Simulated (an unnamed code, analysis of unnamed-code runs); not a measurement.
**AlN (F-43m): Al_N, q = −2**

Wanted: the geometry of Al_N at charge −2 in AlN (F-43m), and the states that it brings. We take a cell of 54 host atoms with 1 N taken out and 1 Al put in.

Program: the unnamed code. Level of theory: plane-wave PAW DFT, PBE; relaxation and single points of a defect supercell at fixed charge in a uniform background. Results are calculated unless marked as measured.

## 1. The structure

The cell holds 54 atoms: 28 Al and 26 N. Its edges and angles: a = 9.339 Å, b = 9.339 Å, c = 9.339 Å, α = 60.0°, β = 60.0°, γ = 60.0°. It derives from AlN (space group F-43m). Nearest the centre at fractional (0.417, 0.417, 0.417): Al28 at 0.00 Å, Al29 at 1.91 Å, Al45 at 1.91 Å, Al33 at 1.91 Å, Al27 at 1.91 Å, N46 at 3.11 Å, N34 at 3.11 Å, N30 at 3.11 Å. The cell carries charge −2.

As a file:

```xyz
54
Lattice="0.0000 6.6037 6.6037 6.6037 0.0000 6.6037 6.6037 6.6037 0.0000" Properties=species:S:1:pos:R:3 pbc="T T T"
Al    0.0000    0.0000    0.0000
N     1.1006    1.1006    1.1006
Al    2.2012    2.2012    0.0000
N     3.3019    3.3019    1.1006
Al    4.4025    4.4025    0.0000
N     5.5031    5.5031    1.1006
Al    2.2012    0.0000    2.2012
N     3.3019    1.1006    3.3019
Al    4.4025    2.2012    2.2012
N     5.5031    3.3019    3.3019
Al    6.6037    4.4025    2.2012
N     7.7044    5.5031    3.3019
Al    4.4025    0.0000    4.4025
N     5.5031    1.1006    5.5031
Al    6.6037    2.2012    4.4025
N     7.7044    3.3019    5.5031
Al    8.8050    4.4025    4.4025
N     9.9056    5.5031    5.5031
Al    0.0000    2.2012    2.2012
N     1.1006    3.3019    3.3019
Al    2.2012    4.4025    2.2012
N     3.3019    5.5031    3.3019
Al    4.4025    6.6037    2.2012
N     5.5031    7.7044    3.3019
Al    2.2012    2.2012    4.4025
N     3.3019    3.3019    5.5031
Al    4.4025    4.4025    4.4025
Al    5.5031    5.5031    5.5031
Al    6.6037    6.6037    4.4025
N     7.7044    7.7044    5.5031
Al    4.4025    2.2012    6.6037
N     5.5031    3.3019    7.7044
Al    6.6037    4.4025    6.6037
N     7.7044    5.5031    7.7044
Al    8.8050    6.6037    6.6037
N     9.9056    7.7044    7.7044
Al    0.0000    4.4025    4.4025
N     1.1006    5.5031    5.5031
Al    2.2012    6.6037    4.4025
N     3.3019    7.7044    5.5031
Al    4.4025    8.8050    4.4025
N     5.5031    9.9056    5.5031
Al    2.2012    4.4025    6.6037
N     3.3019    5.5031    7.7044
Al    4.4025    6.6037    6.6037
N     5.5031    7.7044    7.7044
Al    6.6037    8.8050    6.6037
N     7.7044    9.9056    7.7044
Al    4.4025    4.4025    8.8050
N     5.5031    5.5031    9.9056
Al    6.6037    6.6037    8.8050
N     7.7044    7.7044    9.9056
Al    8.8050    8.8050    8.8050
N     9.9056    9.9056    9.9056
```

Known beforehand: the electronic dielectric constant, 4.64, and the static one, 8.51, computed on the host (DFPT, PBEsol, on the r2SCAN cell), and a cell off the functional's own equilibrium shifts the ionic part.

The cell's shortest repeat is 9.3 Å.

The run is spin-polarised, with the moment locked to 2 μB.

## 2. Relaxing the atoms, PBE

Random displacements of about 0.05 Å break the site symmetry at the start, so that the relaxation can reach a distorted minimum if there is one. Forces are taken at the zone centre alone. The cell holds 2 electrons more than the neutral one, with a uniform background that keeps it neutral on the whole. The moment is locked at 2 μB to get this spin state; other moments, where tried, are runs of their own.

File qm2_M2.relax_smeared/input.yaml:

```yaml
crystal:
  lattice:
    - [0.0, 2.20124979, 2.20124979]
    - [2.20124979, 0.0, 2.20124979]
    - [2.20124979, 2.20124979, 0.0]
  atoms:
    - { symbol: Al, position: [0.0, 0.0, 0.0] }
    - { symbol: "N", position: [0.25, 0.25, 0.25] }
  supercell: [3, 3, 3]
  defects: [{ substitution: { at: 27, symbol: Al } }]
total_charge: -2
basis:
  ecutwfc: 420
  xc_grid: 2
hamiltonian:
  xc: pbe
  pseudopotentials: { kind: paw, paw: { folder: soft_1 } }
kpoints:
  mp_grid: { grid: [1, 1, 1] }
magnetization:
  spin_polarized: true
  initial_magnetization: 2
  spin_locking: { lock_magnetization: hard }
scf:
  occupations: { method: fermi_dirac, width: 0.01 }
  max_iter: 80
output:
  forces: true
  charged_corrections: { epsilon: 4.64, static_epsilon: 8.51 }
relax:
  f_tol: 0.01
  max_steps: 80
  random_displacement: { amplitude: 0.05, seed: 9923 }
checkpoint:
  write: "../qm2_M2.relax_smeared.run"
  compress: false
  write_wavefunctions: true
  write_every: 100000
```

Run with:

```bash
> dft run input.yaml --threads 4 --pin off --max-ram 7536MiB --backend cpu --events-out ev --progress --plain --runs-dir out
```

Numbers of over 12 decimals in the logs are rounded to 6 here.

Log:

```text
[... repeated set-up lines and file paths are left out, and long positions are rounded to six places ...]
Engine: dft, aarch64-unknown-linux-gnu
Pseudopotentials: kind: paw
Pseudopotential: Al, paw, valence charge 3, recommended cutoff 420 eV (normal), soft_1/Al.paw
Pseudopotential: N, paw, valence charge 5, recommended cutoff 420 eV (normal), soft_1/N.paw
Functional definition: PBE
  parameter kappa = 0.804
  parameter beta = 0.066725
  exchange = pbe_x(kappa = kappa, mu = beta*pi^2/3)
  correlation = pbe_c(beta = beta)
Crystal: 54 atoms, lattice volume = 575.972 Å³
Basis set: ecut = 420 eV, 11191 PW (Γ), exchange–correlation on 128×128×128 points (8 copies of the dense FFT grid, shifted against one another)
Bands: 163, of which v1, the nominal top of the filled ones, is band 108 counted from 1 (107 counted from 0)
Symmetry: 1 space group operations
k-points: 1
Non-local potential: Al, projectors of the file, l = 0: 2, l = 1: 2, l = 2: 1
Non-local potential: N, projectors of the file, l = 0: 2, l = 1: 2, l = 2: 1
PAW form: soft (Blöchl's): semilocal exchange-correlation on the pseudo side does not see the compensation charge
PAW one-centre angular grid: Al, 110 points (default); XC on 64 Gauss nodes
PAW one-centre angular grid: N, 110 points (default); XC on 64 Gauss nodes
Initial density: superposition of atomic densities (chi_scale 0.1, normalization cell, long waves kept (reshape's long-wave potential 0.31 eV rms))
Starting moments: Σ|m| = 2 μB on 54 of 54 sites
Initial wavefunctions: pseudopotential atomic-orbital guess
Functional: x = pbe(κ = 0.804, μ = 0.219515), c = pbe(β = 0.066725)
SCF iter   1: F=—  HF=-25098.525232 eV  |F-HF|=—  |Δ(HF+E_count)|=         —  Δρ=6.20e-2 (↑6.20e-2 ↓6.13e-2)  dr2=1.22e2  dr2_m=1.41e-1  M=2.000 μB ∫|m|=2.008 μB  β_m=0.30  ethr=3.10e-3  ⟨swp⟩=6.0  Hψ=1448  notcnv=0  defer=58
preconditioner: auto → Kerker (q_TF=auto, 2.317 Å⁻¹)  [metal: Δε(μ)=0.008 eV  Ē_g=13.511 eV  σ=0.010 eV  W_gap=0.19  n_scr=112 (ndim 8)  ℏωp=22.7 eV  f_vac=0.000  D(μ)=50.15/eV (n_scr^D=608)]
spin=Collinear: Kerker preconditioning applied to the charge; magnetization (m = ρ↑ − ρ↓) channel mixes plain (no charge-response kernel on spin).
SCF iter   2: F=—  HF=-25076.185456 eV  |F-HF|=—  |Δ(HF+E_count)|=    2.23e1  Δρ=3.68e-2 (↑3.68e-2 ↓3.58e-2)  dr2=5.09e1  dr2_m=7.65e-2  M=2.000 μB ∫|m|=2.008 μB  β_m=0.50  ethr=3.10e-3  ⟨swp⟩=3.0  Hψ=618  notcnv=0  defer=94
SCF iter   3: F=—  HF=-25063.364813 eV  |F-HF|=—  |Δ(HF+E_count)|=    1.28e1  Δρ=1.38e-2 (↑1.37e-2 ↓1.38e-2)  dr2=8.90e0  dr2_m=2.89e-2  M=2.000 μB ∫|m|=2.041 μB  β_m=0.75  ethr=3.10e-3  ⟨swp⟩=3.0  Hψ=660  notcnv=0  defer=97
SCF iter   4: F=—  HF=-25061.817400 eV  |F-HF|=—  |Δ(HF+E_count)|=    1.55e0  Δρ=3.50e-3 (↑3.48e-3 ↓3.50e-3)  dr2=7.42e-1  dr2_m=1.06e-2  M=2.000 μB ∫|m|=2.081 μB  β_m=0.83  ethr=3.10e-3  ⟨swp⟩=3.0  Hψ=479  notcnv=0  defer=97
SCF iter   5: F=—  HF=-25061.767628 eV  |F-HF|=—  |Δ(HF+E_count)|=   4.98e-2  Δρ=3.31e-3 (↑3.31e-3 ↓1.99e-3)  dr2=1.88e-1  dr2_m=1.36e-2  M=2.000 μB ∫|m|=2.108 μB  β_m=0.85  ethr=3.44e-4  ⟨swp⟩=3.0  Hψ=577  notcnv=0  defer=97
SCF iter   6: F=—  HF=-25061.769584 eV  |F-HF|=—  |Δ(HF+E_count)|=   1.96e-3  Δρ=1.56e-3 (↑1.54e-3 ↓1.56e-3)  dr2=4.59e-2  dr2_m=4.69e-3  M=2.000 μB ∫|m|=2.133 μB  β_m=0.92  ethr=8.72e-5  ⟨swp⟩=3.0  Hψ=438  notcnv=0  defer=97
SCF iter   7: F=—  HF=-25061.778902 eV  |F-HF|=—  |Δ(HF+E_count)|=   9.32e-3  Δρ=1.83e-3 (↑7.19e-4 ↓1.83e-3)  dr2=3.27e-2  dr2_m=4.67e-3  M=2.000 μB ∫|m|=2.131 μB  β_m=0.93  ethr=2.13e-5  ⟨swp⟩=3.5  Hψ=468  notcnv=0  defer=97
SCF iter   8: F=—  HF=-25061.784593 eV  |F-HF|=—  |Δ(HF+E_count)|=   5.69e-3  Δρ=1.45e-3 (↑6.04e-4 ↓1.45e-3)  dr2=1.89e-2  dr2_m=3.38e-3  M=2.000 μB ∫|m|=2.127 μB  β_m=0.97  ethr=1.51e-5  ⟨swp⟩=3.0  Hψ=417  notcnv=0  defer=97
SCF iter   9: F=—  HF=-25061.799733 eV  |F-HF|=—  |Δ(HF+E_count)|=   1.51e-2  Δρ=2.85e-3 (↑7.09e-4 ↓2.85e-3)  dr2=8.30e-2  dr2_m=1.02e-2  M=2.000 μB ∫|m|=2.117 μB  β_m=0.98  ethr=8.77e-6  ⟨swp⟩=3.0  Hψ=548  notcnv=0  defer=97  recentre
SCF iter  10: F=—  HF=-25061.801462 eV  |F-HF|=—  |Δ(HF+E_count)|=   1.73e-3  Δρ=2.07e-3 (↑4.48e-4 ↓2.07e-3)  dr2=3.53e-2  dr2_m=6.57e-3  M=2.000 μB ∫|m|=2.113 μB  β_m=0.60  ethr=8.77e-6  ⟨swp⟩=3.0  Hψ=492  notcnv=0  defer=97
SCF iter  11: F=-25061.813114 eV  HF=-25061.815028 eV  |F-HF|=1.91e-3  |Δ(HF+E_count)|=   1.36e-2  Δρ=1.34e-3 (↑3.69e-4 ↓1.34e-3)  dr2=1.36e-2  dr2_m=3.02e-3  M=2.000 μB ∫|m|=2.128 μB  β_m=1.00  ethr=8.77e-6  ⟨swp⟩=3.5  Hψ=528  notcnv=0  defer=97
SCF iter  12: F=-25061.811567 eV  HF=-25061.822126 eV  |F-HF|=1.06e-2  |Δ(HF+E_count)|=   7.10e-3  Δρ=1.76e-3 (↑3.58e-4 ↓1.76e-3)  dr2=2.87e-2  dr2_m=4.27e-3  M=2.000 μB ∫|m|=2.119 μB  β_m=1.00  ethr=6.29e-6  ⟨swp⟩=4.0  Hψ=583  notcnv=0  defer=96
SCF iter  13: F=-25061.816331 eV  HF=-25061.824783 eV  |F-HF|=8.45e-3  |Δ(HF+E_count)|=   2.66e-3  Δρ=1.85e-3 (↑3.93e-4 ↓1.85e-3)  dr2=2.92e-2  dr2_m=4.88e-3  M=2.000 μB ∫|m|=2.106 μB  β_m=0.14  ethr=6.29e-6  ⟨swp⟩=3.0  Hψ=511  notcnv=0  defer=96
SCF iter  14: F=-25061.820992 eV  HF=-25061.824787 eV  |F-HF|=3.79e-3  |Δ(HF+E_count)|=   3.38e-6  Δρ=1.57e-3 (↑4.13e-4 ↓1.57e-3)  dr2=1.96e-2  dr2_m=3.74e-3  M=2.000 μB ∫|m|=2.104 μB  β_m=0.38  ethr=6.29e-6  ⟨swp⟩=3.0  Hψ=414  notcnv=0  defer=96
SCF iter  15: F=-25061.819185 eV  HF=-25061.832778 eV  |F-HF|=1.36e-2  |Δ(HF+E_count)|=   7.99e-3  Δρ=1.58e-3 (↑2.19e-4 ↓1.58e-3)  dr2=2.71e-2  dr2_m=3.02e-3  M=2.000 μB ∫|m|=2.170 μB  β_m=0.49  ethr=6.29e-6  ⟨swp⟩=3.5  Hψ=640  notcnv=0  defer=96
SCF iter  16: F=-25061.831622 eV  HF=-25061.832494 eV  |F-HF|=8.71e-4  |Δ(HF+E_count)|=   2.85e-4  Δρ=4.70e-4 (↑1.20e-4 ↓4.70e-4)  dr2=2.17e-3  dr2_m=3.43e-4  M=2.000 μB ∫|m|=2.146 μB  β_m=0.71  ethr=6.29e-6  ⟨swp⟩=3.0  Hψ=489  notcnv=0  defer=96
SCF iter  17: F=-25061.832504 eV  HF=-25061.832636 eV  |F-HF|=1.32e-4  |Δ(HF+E_count)|=   1.42e-4  Δρ=3.49e-4 (↑8.83e-5 ↓3.49e-4)  dr2=9.36e-4  dr2_m=1.91e-4  M=2.000 μB ∫|m|=2.131 μB  β_m=0.85  ethr=1.01e-6  ⟨swp⟩=2.5  Hψ=563  notcnv=0  defer=96
SCF iter  18: F=-25061.833042 eV  HF=-25061.833207 eV  |F-HF|=1.65e-4  |Δ(HF+E_count)|=   5.71e-4  Δρ=1.53e-4 (↑5.70e-5 ↓1.53e-4)  dr2=2.85e-4  dr2_m=2.62e-5  M=2.000 μB ∫|m|=2.134 μB  β_m=0.78  ethr=4.33e-7  ⟨swp⟩=3.0  Hψ=625  notcnv=0  defer=96
SCF iter  19: F=-25061.833138 eV  HF=-25061.833168 eV  |F-HF|=3.08e-5  |Δ(HF+E_count)|=   3.86e-5  Δρ=1.10e-4 (↑3.36e-5 ↓1.10e-4)  dr2=1.10e-4  dr2_m=1.75e-5  M=2.000 μB ∫|m|=2.138 μB  β_m=0.74  ethr=1.32e-7  ⟨swp⟩=2.5  Hψ=513  notcnv=0  defer=96
[...]
relax step  19: F+E_penalty+E_count = -25069.50138914 eV  Δ(F+E_penalty+E_count) = -1.009e-3 eV  max|allowed force component| = 2.010e-2 eV/Å  Δτ_max = 0.0122 Å  (8 SCF iters, dr2 threshold 4.13e-7 eV, accepted)
relax step  20: F+E_penalty+E_count = -25069.50188472 eV  Δ(F+E_penalty+E_count) = -4.956e-4 eV  max|allowed force component| = 1.148e-2 eV/Å  Δτ_max = 0.0147 Å  (9 SCF iters, accepted)
relax step  21: F+E_penalty+E_count = -25069.49882376 eV  Δ(F+E_penalty+E_count) = +3.061e-3 eV  max|allowed force component| = 8.823e-2 eV/Å  Δτ_max = 0.0171 Å  (10 SCF iters, rejected (line search))
SCF iter   1: F=—  HF=-25069.502087 eV  |F-HF|=—  |Δ(HF+E_count)|=         —  Δρ=4.19e-4 (↑4.19e-4 ↓3.59e-4)  dr2=3.57e-3  dr2_m=1.13e-4  M=2.000 μB ∫|m|=2.265 μB  β_m=0.30  ethr=1.80e-5  ⟨swp⟩=5.5  Hψ=922  notcnv=0  defer=96
SCF iter   2: F=—  HF=-25069.501716 eV  |F-HF|=—  |Δ(HF+E_count)|=   3.72e-4  Δρ=2.95e-4 (↑2.95e-4 ↓2.47e-4)  dr2=1.54e-3  dr2_m=5.60e-5  M=2.000 μB ∫|m|=2.265 μB  β_m=0.59  ethr=1.65e-6  ⟨swp⟩=1.5  Hψ=377  notcnv=0  defer=96
SCF iter   3: F=—  HF=-25069.501491 eV  |F-HF|=—  |Δ(HF+E_count)|=   2.25e-4  Δρ=6.73e-5 (↑6.73e-5 ↓6.27e-5)  dr2=8.21e-5  dr2_m=2.73e-6  M=2.000 μB ∫|m|=2.264 μB  β_m=0.62  ethr=7.12e-7  ⟨swp⟩=2.0  Hψ=397  notcnv=0  defer=96
SCF iter   4: F=—  HF=-25069.501979 eV  |F-HF|=—  |Δ(HF+E_count)|=   4.88e-4  Δρ=1.93e-5 (↑1.87e-5 ↓1.93e-5)  dr2=5.66e-6  dr2_m=2.59e-7  M=2.000 μB ∫|m|=2.263 μB  β_m=0.67  ethr=3.80e-8  ⟨swp⟩=2.0  Hψ=400  notcnv=0  defer=96
SCF iter   5: F=—  HF=-25069.501980 eV  |F-HF|=—  |Δ(HF+E_count)|=   1.19e-6  Δρ=9.55e-6 (↑5.97e-6 ↓9.55e-6)  dr2=9.38e-7  dr2_m=1.54e-7  M=2.000 μB ∫|m|=2.263 μB  β_m=0.74  ethr=2.62e-9  ⟨swp⟩=2.0  Hψ=434  notcnv=0  defer=96
SCF iter   6: F=—  HF=-25069.501980 eV  |F-HF|=—  |Δ(HF+E_count)|=   4.87e-7  Δρ=4.10e-6 (↑3.42e-6 ↓4.10e-6)  dr2=1.53e-7  dr2_m=4.00e-8  M=2.000 μB ∫|m|=2.263 μB  β_m=0.78  ethr=4.34e-10  ⟨swp⟩=2.0  Hψ=429  notcnv=0  defer=96
iter 7 did not close the SCF: its close was put off for a magnetic moment that had not settled (scf_convergence_deferred on its scf_iter line)
SCF iter   7: F=-25069.501980 eV  HF=-25069.501980 eV  |F-HF|=3.63e-9  |Δ(HF+E_count)|=   1.46e-7  Δρ=2.89e-6 (↑1.35e-6 ↓2.89e-6)  dr2=6.23e-8  dr2_m=1.70e-8  M=2.000 μB ∫|m|=2.263 μB  β_m=0.89  ethr=4.63e-11  ⟨swp⟩=4.0  Hψ=812  notcnv=0
iter 8 did not close the SCF: its close was put off for a magnetic moment that had not settled (scf_convergence_deferred on its scf_iter line)
SCF iter   8: F=-25069.501980 eV  HF=-25069.501980 eV  |F-HF|=1.94e-9  |Δ(HF+E_count)|=   6.24e-8  Δρ=1.05e-6 (↑6.36e-7 ↓1.05e-6)  dr2=9.74e-9  dr2_m=2.07e-9  M=2.000 μB ∫|m|=2.263 μB  β_m=0.93  ethr=2.88e-11  ⟨swp⟩=2.0  Hψ=868  notcnv=0
SCF iter   9: F=-25069.501980 eV  HF=-25069.501980 eV  |F-HF|=2.50e-9  |Δ(HF+E_count)|=   8.26e-9  Δρ=5.97e-7 (↑3.68e-7 ↓5.97e-7)  dr2=4.51e-9  dr2_m=4.51e-10  M=2.000 μB ∫|m|=2.263 μB  ethr=4.51e-12  ⟨swp⟩=1.0  Hψ=863  notcnv=0
SCF 22 converged in 9 iterations: F = -25069.501980 eV  dr2 = 4.51e-9
relax step  22: F+E_penalty+E_count = -25069.50198042 eV  Δ(F+E_penalty+E_count) = -9.571e-5 eV  max|allowed force component| = 4.534e-3 eV/Å  Δτ_max = 0.0054 Å  (9 SCF iters, accepted)
NSCF: frozen V_eff on 1 k-points
the band table was solved once a step of the walk had ended and its energy, with any forces and stress, was formed, with the checks that follow a solve (1670 applications of the Hamiltonian). They found nothing against the state; [...]
SCF converged after 9 iterations
Stability checked in part: among states of this total moment the steps that led to this state did not find it unstable. No probe was made; neither looks for a lower state of another moment (fixed_total_moment; see scf.lower_state_search)
Magnetization: 2.0000 μB (109.0000 up, 107.0000 down)
Absolute magnetization: 2.2710 μB (∫|ρ↑−ρ↓|, with the PAW one-centre terms)
Spin contamination: 0.0162 ħ² per cell (⟨S²⟩ above its minimum at these occupations)
Per-site moments (μB) at R_I (Å): [(0.00211345, 0.779449), (0.024925, 0.774410), (0.00139136, 0.750213), [... 51 left out ...]
Free energy (F): -25069.501980 eV
Harris-Foulkes:  -25069.501980 eV  (|F-HF|=2.50e-9)
Internal energy: -25069.501980 eV  (E = F + TS)
E sigma→0 (E₀):  -25069.501980 eV
Fermi energy:    10.462938 (↑ 10.461258, ↓ 10.462938) eV
--- Per-component energies (eV) ---
  E_band       = 443.041446
  E_kinetic    = 4179.634457
  E_local      = -5682.335046  (includes V_loc(G=0)·N_el)
  E_nonlocal   = 1186.221016
  E_hartree    = 2134.537760
  E_xc         = -2673.852862
  E_vxc        = -2869.892966  (∫ρ·V_xc dr)
  E_paw        = -16489.942664  (= ΣΔE_a)
  E_vpaw       = -639.684800  (= ΣTr[D̂ρ^β])
  E_aug_tail   = 0.022721  (compensation charges beyond the density's cutoff)
  E_ewald      = -7723.787363
  E_smearing   = -0.000000  (= −TS)
  E_closure    = -0.000000  (closes the sum)
  E_deformation_potential = -34.111598  (in the stress; not in F)
  Σ components = -25069.501980   (vs F -25069.501980, Δ=0.00e0)
--- Forces (eV/Å), atoms counted from 1 ---
  atom   1  Al     0.00079257     0.00024788     0.00002345
  atom   2  N      0.00012050     0.00104857    -0.00023812
  [... 9 atoms left out ...]
  atom  12  N     -0.00185424    -0.00157869     0.00215498
  [... 3 atoms left out ...]
  atom  16  N     -0.00106801    -0.00023116     0.00070301
  [... 10 atoms left out ...]
  atom  27  Al    -0.00124589     0.00215598     0.00271831
  atom  28  Al    -0.00214363     0.00107575    -0.00070586
  atom  29  Al     0.00214906     0.00126656     0.00007872
  atom  30  N      0.00019762    -0.00263958     0.00453461
  [... 2 atoms left out ...]
  atom  33  Al     0.00243752     0.00384308     0.00086823
  atom  34  N      0.00025058    -0.00025273     0.00019937
  [... 10 atoms left out ...]
  atom  45  Al     0.00209034     0.00013664     0.00157261
  atom  46  N      0.00014392     0.00010890     0.00227232
  [... 8 atoms left out ...]
  max |Σ_I F_I| component: 7.54e-6 eV/Å
--- Charged-cell corrections in eV (Makov–Payne, q = -2.000 e, ε = 8.510) ---
  F (periodic)     = -25069.501980  (uncorrected; the corrections below are reported, never added to it)
  E_corr1          = +1.174784  (monopole, q²α_M/2εL)
  F Makov-Payne    = -25068.327197  (F + E_corr1; no measured alignment; for a localised charge, not one spread in a band: unchecked)
  no potential alignment in this run, which stands beside a crystal: run the host's input off dft write-host-input, and read the two finished runs by dft place-levels (neither reads a slab, a wire or a sheet, whose cell leaves a vacuum)
--- Band table (eV) ---
  k-point 0 ↑: bands = ["-8.0634", "-6.8230", "-6.8020", "-6.7899", [... 155 left out ...] "17.5978", "17.7030", "17.7555", "18.0505"]
  k-point 0 ↓: bands = ["-8.0314", "-6.8047", "-6.7570", "-6.7504", [... 155 left out ...] "17.6692", "17.9069", "17.9550", "18.0779"]
--- Relaxed structure (22 steps of the walk, 19 accepted, 0 SCFs on fresh bases) ---
  F+E_penalty+E_count = -25069.50198042 eV   max|allowed force component| = 4.534e-3 eV/Å
  atoms:
    - { symbol: Al, position: [-6.126679825467013e-5, -0.000520, 0.000277] }
    - { symbol: N, position: [0.080569, 0.080184, 0.086710] }
    [... 9 atoms left out ...]
    - { symbol: N, position: [0.069178, 0.417624, 0.756461] }
    [... 3 atoms left out ...]
    - { symbol: N, position: [0.071187, 0.760987, 0.415410] }
    [... 10 atoms left out ...]
    - { symbol: Al, position: [0.327663, 0.327307, 0.313210] }
    - { symbol: Al, position: [0.409823, 0.410097, 0.440659] }
    - { symbol: Al, position: [0.314701, 0.314204, 0.733798] }
    - { symbol: N, position: [0.422981, 0.422416, 0.759860] }
    [... 2 atoms left out ...]
    - { symbol: Al, position: [0.316761, 0.702203, 0.320555] }
    - { symbol: N, position: [0.419234, 0.759289, 0.411398] }
    [... 10 atoms left out ...]
    - { symbol: Al, position: [0.702120, 0.316536, 0.320775] }
    - { symbol: N, position: [0.759556, 0.418777, 0.411497] }
    [... 8 atoms left out ...]
```

Elapsed: 4.6 min, on 4 threads of Arm Neoverse N1, shared host; peak memory 0.89 GiB.

The steps of the relaxation:

```tsv
step	energy less that of the first step (eV)	largest force component (eV/Å)
1	0.0000	6.5349
2	-5.9790	2.3222
3	-7.4239	0.7239
4	-7.4509	0.6286
5	-5.7677	2.1647
6	-7.5611	0.1207
7	-7.5643	0.0361
8	-7.5664	0.1009
9	-7.1928	0.8499
10	-7.5704	0.1469
11	-7.5793	0.2136
12	-7.5982	0.2837
13	-7.6180	0.2887
14	-7.6192	0.3579
15	-7.6481	0.1999
16	-7.6528	0.2743
17	-7.6632	0.0904
18	-7.6672	0.0616
19	-7.6682	0.0201
20	-7.6687	0.0115
21	-7.6656	0.0882
22	-7.6688	0.0045
```

Relaxation steps 5, 9, 21 were tried and not accepted.

The atoms that moved most (Å, from the sites as typed, ahead of the random displacement, the mean shift of all atoms taken out):

```tsv
atom	dx	dy	dz	length
Al29	0.321	0.321	-0.253	0.520
Al33	0.154	-0.193	0.121	0.275
Al45	-0.190	0.152	0.119	0.271
Al27	-0.169	-0.169	-0.081	0.253
Al28	0.119	0.114	-0.093	0.189
N30	0.107	0.108	0.076	0.169
N12	0.053	-0.050	-0.091	0.116
N24	-0.050	0.053	-0.090	0.116
```

The largest force component ends at 0.0045 eV/Å, within the tolerance of 0.01 eV/Å. The energy fell by 7.67 eV, counted from the randomly displaced start.

Neighbours of Al28 at the end:

```tsv
atom	distance (Å)
Al29	2.236
Al33	2.236
Al45	2.237
Al27	2.243
N12	3.070
N24	3.073
N30	3.105
N34	3.176
N46	3.178
N10	3.204
N22	3.206
N16	3.226
N40	3.230
```

(Part 1 of 2 ends here.)

[Logs are printed without paths, hosts, clocks, repeated set-up lines and the standing remarks that a program may print on its own settings, such as how far it seeks lower states.]

[Hosts, paths, dates, database ids (printed as entryN), source tags and the programs' standing remarks are cut or masked in the printed files.]

[A defect's name tells the site on which it was built; relaxed atoms can leave that site.]

[For some hosts the program warned that the k-mesh of the response run may be too coarse for force constants and the static dielectric constant; such warnings are not shown here.]
